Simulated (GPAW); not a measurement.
Planning a run of GPAW 26.7.0 on Diamond (I4_1/amd, 2 atoms a cell). The input:

```python
import json
import numpy as np
from gpaw.mpi import world
from gpaw.response.g0w0 import G0W0

gw = G0W0('full.gpw',
    filename='gw',
    kpts=[0, 8],
    bands=(2, 6),
    ecut=np.float64(164.368),
    integrate_gamma='WS',
    ppa=True,
    ecut_extrapolation=True)
gw.calculate()
res = {mode: {k: v for k, v in r.items() if k != 'sigma_eskwn'}
       for mode, r in gw.all_results.items()}

if world.rank == 0:
    with open('result.json', 'w') as f:
        json.dump(res, f, default=lambda x: x.tolist())
```

```sh
mpirun -n 4 gpaw python run.py
```

The stored states that it reads are on a 6×6×6 mesh. It takes space group I4_1/amd (No. 141, tetragonal). The conventional cell has a = 2.472 Å, b = 2.472 Å, c = 3.567 Å, α = 90.00°, β = 90.00°, γ = 90.00°. Nearest to C lie 4 C at 1.52 Å.

Estimate wall time and host memory on 4 MPI ranks of Arm Neoverse V2, shared host.

It took 30 s; on shared hardware allow 15 s to 60 s. Peak host memory was 0.83 GiB.

The screening grows as filled bands × empty bands × pairs of k points, times the square of the screening basis for the matrix.

[Paths, hosts, dates, memory and timing lines, banners, echoed tables and standing remarks are left out of the program output.]

[Logs are printed without paths, hosts, clocks, repeated set-up lines and the standing remarks that a program may print on its own settings, such as how far it seeks lower states.]

[Runs of the session that timed out or met a known fault of the program may be left out.]

[Hosts, paths, dates, database ids (printed as entryN), source tags and the programs' standing remarks are cut or masked in the printed files.]
